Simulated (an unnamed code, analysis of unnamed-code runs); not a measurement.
# GaN (P6_3mc): the host for defect calculations, part 2 of 3

Aim: the runs on the perfect crystal GaN (P6_3mc) that a defect calculation needs first.

unnamed code; plane-wave PAW DFT, PBE; relaxation of the host's cell and atoms; PAW set soft_1 (the session's first sound run).

So far: Starting point; Host cell relaxation; Primitive cell on a dense mesh.

## Step 4: Self-consistent run

This step: plane-wave PAW DFT, PBE; single point of the defect-free supercell, a test of its k-points; PAW set soft_1 (unnamed code).

System of this step: GaN (P6_3mc). The cell holds 72 atoms: 36 Ga and 36 N. Cell: a = 9.656 Å, b = 9.656 Å, c = 10.487 Å, α = 90.0°, β = 90.0°, γ = 120.0°.

Contents of pristine.sampling/input.yaml:

```yaml
crystal:
  lattice:
    - [9.6558640378, 0.0, 0.0]
    - [-4.8279320189, 8.3622235522, 0.0]
    - [0.0, 0.0, 10.4870679981]
  atoms:
    - { symbol: Ga, position: [0.2222222222, 0.1111111111, 0.2495684332] }
    - { symbol: Ga, position: [0.1111111111, 0.2222222222, 0.4995684332] }
    - { symbol: "N", position: [0.2222222222, 0.1111111111, 0.4379315668] }
    - { symbol: "N", position: [0.1111111111, 0.2222222222, 0.1879315668] }
    - { symbol: Ga, position: [0.2222222222, 0.1111111111, 0.7495684332] }
    - { symbol: Ga, position: [0.1111111111, 0.2222222222, 0.9995684332] }
    - { symbol: "N", position: [0.2222222222, 0.1111111111, 0.9379315668] }
    - { symbol: "N", position: [0.1111111111, 0.2222222222, 0.6879315668] }
    - { symbol: Ga, position: [0.2222222222, 0.4444444444, 0.2495684332] }
    - { symbol: Ga, position: [0.1111111111, 0.5555555556, 0.4995684332] }
    - { symbol: "N", position: [0.2222222222, 0.4444444444, 0.4379315668] }
    - { symbol: "N", position: [0.1111111111, 0.5555555556, 0.1879315668] }
    - { symbol: Ga, position: [0.2222222222, 0.4444444444, 0.7495684332] }
    - { symbol: Ga, position: [0.1111111111, 0.5555555556, 0.9995684332] }
    - { symbol: "N", position: [0.2222222222, 0.4444444444, 0.9379315668] }
    - { symbol: "N", position: [0.1111111111, 0.5555555556, 0.6879315668] }
    - { symbol: Ga, position: [0.2222222222, 0.7777777778, 0.2495684332] }
    - { symbol: Ga, position: [0.1111111111, 0.8888888889, 0.4995684332] }
    - { symbol: "N", position: [0.2222222222, 0.7777777778, 0.4379315668] }
    - { symbol: "N", position: [0.1111111111, 0.8888888889, 0.1879315668] }
    - { symbol: Ga, position: [0.2222222222, 0.7777777778, 0.7495684332] }
    - { symbol: Ga, position: [0.1111111111, 0.8888888889, 0.9995684332] }
    - { symbol: "N", position: [0.2222222222, 0.7777777778, 0.9379315668] }
    - { symbol: "N", position: [0.1111111111, 0.8888888889, 0.6879315668] }
    - { symbol: Ga, position: [0.5555555556, 0.1111111111, 0.2495684332] }
    - { symbol: Ga, position: [0.4444444444, 0.2222222222, 0.4995684332] }
    - { symbol: "N", position: [0.5555555556, 0.1111111111, 0.4379315668] }
    - { symbol: "N", position: [0.4444444444, 0.2222222222, 0.1879315668] }
    - { symbol: Ga, position: [0.5555555556, 0.1111111111, 0.7495684332] }
    - { symbol: Ga, position: [0.4444444444, 0.2222222222, 0.9995684332] }
    - { symbol: "N", position: [0.5555555556, 0.1111111111, 0.9379315668] }
    - { symbol: "N", position: [0.4444444444, 0.2222222222, 0.6879315668] }
    - { symbol: Ga, position: [0.5555555556, 0.4444444444, 0.2495684332] }
    - { symbol: Ga, position: [0.4444444444, 0.5555555556, 0.4995684332] }
    - { symbol: "N", position: [0.5555555556, 0.4444444444, 0.4379315668] }
    - { symbol: "N", position: [0.4444444444, 0.5555555556, 0.1879315668] }
    - { symbol: Ga, position: [0.5555555556, 0.4444444444, 0.7495684332] }
    - { symbol: Ga, position: [0.4444444444, 0.5555555556, 0.9995684332] }
    - { symbol: "N", position: [0.5555555556, 0.4444444444, 0.9379315668] }
    - { symbol: "N", position: [0.4444444444, 0.5555555556, 0.6879315668] }
    - { symbol: Ga, position: [0.5555555556, 0.7777777778, 0.2495684332] }
    - { symbol: Ga, position: [0.4444444444, 0.8888888889, 0.4995684332] }
    - { symbol: "N", position: [0.5555555556, 0.7777777778, 0.4379315668] }
    - { symbol: "N", position: [0.4444444444, 0.8888888889, 0.1879315668] }
    - { symbol: Ga, position: [0.5555555556, 0.7777777778, 0.7495684332] }
    - { symbol: Ga, position: [0.4444444444, 0.8888888889, 0.9995684332] }
    - { symbol: "N", position: [0.5555555556, 0.7777777778, 0.9379315668] }
    - { symbol: "N", position: [0.4444444444, 0.8888888889, 0.6879315668] }
    - { symbol: Ga, position: [0.8888888889, 0.1111111111, 0.2495684332] }
    - { symbol: Ga, position: [0.7777777778, 0.2222222222, 0.4995684332] }
    - { symbol: "N", position: [0.8888888889, 0.1111111111, 0.4379315668] }
    - { symbol: "N", position: [0.7777777778, 0.2222222222, 0.1879315668] }
    - { symbol: Ga, position: [0.8888888889, 0.1111111111, 0.7495684332] }
    - { symbol: Ga, position: [0.7777777778, 0.2222222222, 0.9995684332] }
    - { symbol: "N", position: [0.8888888889, 0.1111111111, 0.9379315668] }
    - { symbol: "N", position: [0.7777777778, 0.2222222222, 0.6879315668] }
    - { symbol: Ga, position: [0.8888888889, 0.4444444444, 0.2495684332] }
    - { symbol: Ga, position: [0.7777777778, 0.5555555556, 0.4995684332] }
    - { symbol: "N", position: [0.8888888889, 0.4444444444, 0.4379315668] }
    - { symbol: "N", position: [0.7777777778, 0.5555555556, 0.1879315668] }
    - { symbol: Ga, position: [0.8888888889, 0.4444444444, 0.7495684332] }
    - { symbol: Ga, position: [0.7777777778, 0.5555555556, 0.9995684332] }
    - { symbol: "N", position: [0.8888888889, 0.4444444444, 0.9379315668] }
    - { symbol: "N", position: [0.7777777778, 0.5555555556, 0.6879315668] }
    - { symbol: Ga, position: [0.8888888889, 0.7777777778, 0.2495684332] }
    - { symbol: Ga, position: [0.7777777778, 0.8888888889, 0.4995684332] }
    - { symbol: "N", position: [0.8888888889, 0.7777777778, 0.4379315668] }
    - { symbol: "N", position: [0.7777777778, 0.8888888889, 0.1879315668] }
    - { symbol: Ga, position: [0.8888888889, 0.7777777778, 0.7495684332] }
    - { symbol: Ga, position: [0.7777777778, 0.8888888889, 0.9995684332] }
    - { symbol: "N", position: [0.8888888889, 0.7777777778, 0.9379315668] }
    - { symbol: "N", position: [0.7777777778, 0.8888888889, 0.6879315668] }
basis:
  ecutwfc: 420
  xc_grid: 2
hamiltonian:
  xc: pbe
  pseudopotentials: { kind: paw, paw: { folder: soft_1 } }
kpoints:
  mp_grid: { grid: [1, 1, 1] }
scf:
  occupations: { method: fermi_dirac, width: 0.01 }
  max_iter: 80
```

Launch:

```console
> dft run input.yaml --threads 4 --pin off --max-ram 11304MiB --backend cpu --events-out ev --progress --plain --runs-dir out
```

Numbers of over 12 decimals in the logs are rounded to 6 here.

The program printed:

```text
[...]
Crystal: 72 atoms, lattice volume = 846.773 Å³
Basis set: ecut = 420 eV, 16529 PW (Γ), exchange–correlation on 144×144×144 points (8 copies of the dense FFT grid, shifted against one another)
Bands: 396, of which v1, the nominal top of the filled ones, is band 324 counted from 1 (323 counted from 0)
Symmetry: 216 space group operations
[...]
k-points: 1
[...]
SCF iter   1: F=—  HF=-150065.350487 eV  |F-HF|=—  |Δ(HF+E_count)|=         —  Δρ=1.12e-1  dr2=9.36e1  ethr=3.10e-3  ⟨swp⟩=4.0  Hψ=1221  notcnv=0  defer=2
[...]
SCF iter   5: F=—  HF=-150039.837375 eV  |F-HF|=—  |Δ(HF+E_count)|=   2.40e-2  Δρ=2.84e-3  dr2=4.31e-2  ethr=1.82e-5  ⟨swp⟩=2.0  Hψ=655  notcnv=0  defer=47
automatic band count: iteration 5 solves 375 bands in place of 396: the levels show a gap, and the empty bands left out lie too high to hold charge; the band table lists the bands solved (type scf.n_extra_bands for more)
SCF iter   6: F=—  HF=-150039.867502 eV  |F-HF|=—  |Δ(HF+E_count)|=   3.01e-2  Δρ=8.34e-4  dr2=4.16e-3  ethr=6.65e-6  ⟨swp⟩=2.0  Hψ=656  notcnv=0  defer=47
[...]
SCF iter   9: F=-150039.871797 eV  HF=-150039.871797 eV  |F-HF|=7.09e-8  |Δ(HF+E_count)|=   4.80e-6  Δρ=2.74e-6  dr2=6.85e-8  ethr=1.31e-10  ⟨swp⟩=3.0  Hψ=965  notcnv=0
SCF 1 converged in 9 iterations: F = -150039.871797 eV  dr2 = 6.85e-8
[...]
SCF converged after 9 iterations
Free energy (F): -150039.871797 eV
[...]
Internal energy: -150039.871797 eV  (E = F + TS)
E sigma→0 (E₀):  -150039.871797 eV
Fermi energy:    10.175365 eV
[...]
```

It took 7.9 s on 4 threads of Arm Neoverse V1, shared host; peak memory 1.2 GiB; 29 s of CPU time.

This step gave:

```yaml
energy_over_dense_mesh: 0.07474 eV/atom
```

## Step 5: Defect free supercell relaxed from its symmetric sites

This cell, the one that will hold the defects, is built from the relaxed host. Its coarser k-points can move the atoms a little, so it is relaxed from the symmetric sites, as the reference for the test of stability.

This step: plane-wave PAW DFT, PBE; relaxation of the defect-free supercell from its symmetric sites; PAW set soft_1 (unnamed code).

pristine.symmetric/input.yaml, as its differences from pristine.sampling/input.yaml of step 4:

```diff
@@ -89 +89,12 @@
   max_iter: 80
+output:
+  forces: true
+relax:
+  f_tol: 0.01
+  max_steps: 60
+  escape_saddle: false
+checkpoint:
+  write: "../pristine.symmetric.run"
+  compress: false
+  write_wavefunctions: false
+  write_every: 100000
```

The program printed:

```text
[...]
Crystal: 72 atoms, lattice volume = 846.773 Å³
Basis set: ecut = 420 eV, 16529 PW (Γ), exchange–correlation on 144×144×144 points (8 copies of the dense FFT grid, shifted against one another)
Bands: 396, of which v1, the nominal top of the filled ones, is band 324 counted from 1 (323 counted from 0)
Symmetry: 216 space group operations
[...]
k-points: 1
[...]
SCF iter   1: F=—  HF=-150065.350491 eV  |F-HF|=—  |Δ(HF+E_count)|=         —  Δρ=1.12e-1  dr2=9.36e1  ethr=3.10e-3  ⟨swp⟩=4.0  Hψ=1221  notcnv=0  defer=2
[...]
SCF iter   9: F=-150039.871797 eV  HF=-150039.871797 eV  |F-HF|=6.94e-8  |Δ(HF+E_count)|=   4.83e-6  Δρ=2.74e-6  dr2=6.82e-8  ethr=3.86e-10  ⟨swp⟩=4.0  Hψ=1310  notcnv=0
SCF 1 converged in 9 iterations: F = -150039.871797 eV  dr2 = 6.82e-8
[...]
relax step   1: F+E_penalty+E_count = -150039.87179707 eV  Δ(F+E_penalty+E_count) = +0.000e0 eV  max|allowed force component| = 1.927e-2 eV/Å  Δτ_max = 0.0000 Å  (9 SCF iters, dr2 threshold 2.50e-6 eV, accepted)
[...]
relax step   2: F+E_penalty+E_count = -150039.87211119 eV  Δ(F+E_penalty+E_count) = -3.141e-4 eV  max|allowed force component| = 1.360e-2 eV/Å  Δτ_max = 0.0003 Å  (4 SCF iters, accepted)
SCF iter   1: F=—  HF=-150039.872083 eV  |F-HF|=—  |Δ(HF+E_count)|=         —  Δρ=1.68e-4  dr2=9.78e-5  ethr=1.50e-7  ⟨swp⟩=2.0  Hψ=792  notcnv=0  defer=68
[...]
SCF iter   4: F=-150039.872421 eV  HF=-150039.872421 eV  |F-HF|=3.46e-8  |Δ(HF+E_count)|=   1.66e-7  Δρ=3.09e-6  dr2=7.16e-8  ethr=1.54e-11  ⟨swp⟩=4.0  Hψ=1370  notcnv=0
SCF 3 converged in 4 iterations: F = -150039.872421 eV  dr2 = 7.16e-8
relax step   3: F+E_penalty+E_count = -150039.87242128 eV  Δ(F+E_penalty+E_count) = -3.101e-4 eV  max|allowed force component| = 5.763e-5 eV/Å  Δτ_max = 0.0006 Å  (4 SCF iters, accepted)
SCF converged after 4 iterations
Free energy (F): -150039.872421 eV
[...]
Internal energy: -150039.872421 eV  (E = F + TS)
E sigma→0 (E₀):  -150039.872421 eV
Fermi energy:    10.176082 eV
[...]
--- Forces (eV/Å), atoms counted from 1 ---
  atom   1  Ga     0.00000000     0.00000000    -0.00005872
  atom   2  Ga     0.00000000    -0.00000000    -0.00005872
  atom   3  N     -0.00000000    -0.00000000     0.00005654
  atom   4  N     -0.00000000     0.00000000     0.00005654
  atom   5  Ga     0.00000000     0.00000000    -0.00005872
  atom   6  Ga     0.00000000    -0.00000000    -0.00005872
  atom   7  N     -0.00000000    -0.00000000     0.00005654
  atom   8  N     -0.00000000     0.00000000     0.00005654
  atom   9  Ga     0.00000000    -0.00000000    -0.00005872
  atom  10  Ga     0.00000000    -0.00000000    -0.00005872
  atom  11  N     -0.00000000    -0.00000000     0.00005654
  atom  12  N     -0.00000000     0.00000000     0.00005654
  atom  13  Ga     0.00000000     0.00000000    -0.00005872
  atom  14  Ga     0.00000000    -0.00000000    -0.00005872
  atom  15  N     -0.00000000    -0.00000000     0.00005654
  atom  16  N     -0.00000000     0.00000000     0.00005654
  atom  17  Ga     0.00000000     0.00000000    -0.00005872
  atom  18  Ga     0.00000000    -0.00000000    -0.00005872
  atom  19  N     -0.00000000    -0.00000000     0.00005654
  atom  20  N     -0.00000000     0.00000000     0.00005654
  atom  21  Ga     0.00000000    -0.00000000    -0.00005872
  atom  22  Ga     0.00000000    -0.00000000    -0.00005872
  atom  23  N     -0.00000000    -0.00000000     0.00005654
  atom  24  N     -0.00000000     0.00000000     0.00005654
  atom  25  Ga     0.00000000     0.00000000    -0.00005872
  atom  26  Ga     0.00000000    -0.00000000    -0.00005872
  atom  27  N     -0.00000000    -0.00000000     0.00005654
  atom  28  N     -0.00000000     0.00000000     0.00005654
  atom  29  Ga     0.00000000     0.00000000    -0.00005872
  atom  30  Ga     0.00000000    -0.00000000    -0.00005872
  atom  31  N     -0.00000000    -0.00000000     0.00005654
  atom  32  N     -0.00000000     0.00000000     0.00005654
  atom  33  Ga     0.00000000     0.00000000    -0.00005872
  atom  34  Ga     0.00000000    -0.00000000    -0.00005872
  atom  35  N     -0.00000000    -0.00000000     0.00005654
  atom  36  N     -0.00000000     0.00000000     0.00005654
  atom  37  Ga     0.00000000     0.00000000    -0.00005872
  atom  38  Ga     0.00000000    -0.00000000    -0.00005872
  atom  39  N     -0.00000000    -0.00000000     0.00005654
  atom  40  N     -0.00000000     0.00000000     0.00005654
[...]
atom  61  Ga     0.00000000     0.00000000    -0.00005872
  atom  62  Ga     0.00000000    -0.00000000    -0.00005872
  atom  63  N     -0.00000000    -0.00000000     0.00005654
  atom  64  N     -0.00000000     0.00000000     0.00005654
  atom  65  Ga     0.00000000     0.00000000    -0.00005872
  atom  66  Ga     0.00000000     0.00000000    -0.00005872
  atom  67  N     -0.00000000    -0.00000000     0.00005654
  atom  68  N     -0.00000000     0.00000000     0.00005654
  atom  69  Ga     0.00000000     0.00000000    -0.00005872
  atom  70  Ga     0.00000000    -0.00000000    -0.00005872
  atom  71  N     -0.00000000    -0.00000000     0.00005654
  atom  72  N     -0.00000000     0.00000000     0.00005654
  max |Σ_I F_I| component: 7.85e-5 eV/Å
--- Relaxed structure (3 steps of the walk, 3 accepted, 0 SCFs on fresh bases) ---
  F+E_penalty+E_count = -150039.87242128 eV   max|allowed force component| = 5.763e-5 eV/Å
  atoms:
    - { symbol: Ga, position: [0.222222, 0.111111, 0.249654] }
    - { symbol: Ga, position: [0.111111, 0.222222, 0.499654] }
    - { symbol: N, position: [0.222222, 0.111111, 0.437846] }
    - { symbol: N, position: [0.111111, 0.222222, 0.187846] }
    - { symbol: Ga, position: [0.222222, 0.111111, 0.749654] }
    - { symbol: Ga, position: [0.111111, 0.222222, 0.999654] }
    - { symbol: N, position: [0.222222, 0.111111, 0.937846] }
    - { symbol: N, position: [0.111111, 0.222222, 0.687846] }
    - { symbol: Ga, position: [0.222222, 0.444444, 0.249654] }
    - { symbol: Ga, position: [0.111111, 0.555556, 0.499654] }
    - { symbol: N, position: [0.222222, 0.444444, 0.437846] }
    - { symbol: N, position: [0.111111, 0.555556, 0.187846] }
    - { symbol: Ga, position: [0.222222, 0.444444, 0.749654] }
    - { symbol: Ga, position: [0.111111, 0.555556, 0.999654] }
    - { symbol: N, position: [0.222222, 0.444444, 0.937846] }
    - { symbol: N, position: [0.111111, 0.555556, 0.687846] }
    - { symbol: Ga, position: [0.222222, 0.777778, 0.249654] }
    - { symbol: Ga, position: [0.111111, 0.888889, 0.499654] }
    - { symbol: N, position: [0.222222, 0.777778, 0.437846] }
    - { symbol: N, position: [0.111111, 0.888889, 0.187846] }
    - { symbol: Ga, position: [0.222222, 0.777778, 0.749654] }
    - { symbol: Ga, position: [0.111111, 0.888889, 0.999654] }
    - { symbol: N, position: [0.222222, 0.777778, 0.937846] }
    - { symbol: N, position: [0.111111, 0.888889, 0.687846] }
    - { symbol: Ga, position: [0.555556, 0.111111, 0.249654] }
    - { symbol: Ga, position: [0.444444, 0.222222, 0.499654] }
    - { symbol: N, position: [0.555556, 0.111111, 0.437846] }
    - { symbol: N, position: [0.444444, 0.222222, 0.187846] }
    - { symbol: Ga, position: [0.555556, 0.111111, 0.749654] }
    - { symbol: Ga, position: [0.444444, 0.222222, 0.999654] }
    - { symbol: N, position: [0.555556, 0.111111, 0.937846] }
    - { symbol: N, position: [0.444444, 0.222222, 0.687846] }
    - { symbol: Ga, position: [0.555556, 0.444444, 0.249654] }
    - { symbol: Ga, position: [0.444444, 0.555556, 0.499654] }
    - { symbol: N, position: [0.555556, 0.444444, 0.437846] }
    - { symbol: N, position: [0.444444, 0.555556, 0.187846] }
    - { symbol: Ga, position: [0.555556, 0.444444, 0.749654] }
    - { symbol: Ga, position: [0.444444, 0.555556, 0.999654] }
    - { symbol: N, position: [0.555556, 0.444444, 0.937846] }
    - { symbol: N, position: [0.444444, 0.555556, 0.687846] }
    - { symbol: Ga, position: [0.555556, 0.777778, 0.249654] }
    - { symbol: Ga, position: [0.444444, 0.888889, 0.499654] }
    - { symbol: N, position: [0.555556, 0.777778, 0.437846] }
    - { symbol: N, position: [0.444444, 0.888889, 0.187846] }
    - { symbol: Ga, position: [0.555556, 0.777778, 0.749654] }
    - { symbol: Ga, position: [0.444444, 0.888889, 0.999654] }
    - { symbol: N, position: [0.555556, 0.777778, 0.937846] }
    - { symbol: N, position: [0.444444, 0.888889, 0.687846] }
    - { symbol: Ga, position: [0.888889, 0.111111, 0.249654] }
    - { symbol: Ga, position: [0.777778, 0.222222, 0.499654] }
    - { symbol: N, position: [0.888889, 0.111111, 0.437846] }
    - { symbol: N, position: [0.777778, 0.222222, 0.187846] }
    - { symbol: Ga, position: [0.888889, 0.111111, 0.749654] }
    - { symbol: Ga, position: [0.777778, 0.222222, 0.999654] }
    - { symbol: N, position: [0.888889, 0.111111, 0.937846] }
    - { symbol: N, position: [0.777778, 0.222222, 0.687846] }
    - { symbol: Ga, position: [0.888889, 0.444444, 0.249654] }
    - { symbol: Ga, position: [0.777778, 0.555556, 0.499654] }
    - { symbol: N, position: [0.888889, 0.444444, 0.437846] }
    - { symbol: N, position: [0.777778, 0.555556, 0.187846] }
    - { symbol: Ga, position: [0.888889, 0.444444, 0.749654] }
    - { symbol: Ga, position: [0.777778, 0.555556, 0.999654] }
    - { symbol: N, position: [0.888889, 0.444444, 0.937846] }
    - { symbol: N, position: [0.777778, 0.555556, 0.687846] }
    - { symbol: Ga, position: [0.888889, 0.777778, 0.249654] }
    - { symbol: Ga, position: [0.777778, 0.888889, 0.499654] }
    - { symbol: N, position: [0.888889, 0.777778, 0.437846] }
    - { symbol: N, position: [0.777778, 0.888889, 0.187846] }
    - { symbol: Ga, position: [0.888889, 0.777778, 0.749654] }
    - { symbol: Ga, position: [0.777778, 0.888889, 0.999654] }
    - { symbol: N, position: [0.888889, 0.777778, 0.937846] }
    - { symbol: N, position: [0.777778, 0.888889, 0.687846] }
```

Run time: 18 s. Hardware: 4 threads; peak memory 1.3 GiB.

Hardly anything moved in the relaxation; the energy changed by under 0.2 meV an atom.

(Part 2 of 3 ends here.)

[Logs are printed without paths, hosts, clocks, repeated set-up lines and the standing remarks that a program may print on its own settings, such as how far it seeks lower states.]

[Hosts, paths, dates, database ids (printed as entryN), source tags and the programs' standing remarks are cut or masked in the printed files.]

[Runs of the host that timed out are not shown.]

[For some hosts the program warned that the k-mesh of the response run may be too coarse for force constants and the static dielectric constant; such warnings are not always shown.]

[The program warned that the k-mesh of a response run behind this text may be too coarse: force constants, and the static dielectric constant and all else formed from them, are not shown converged.]
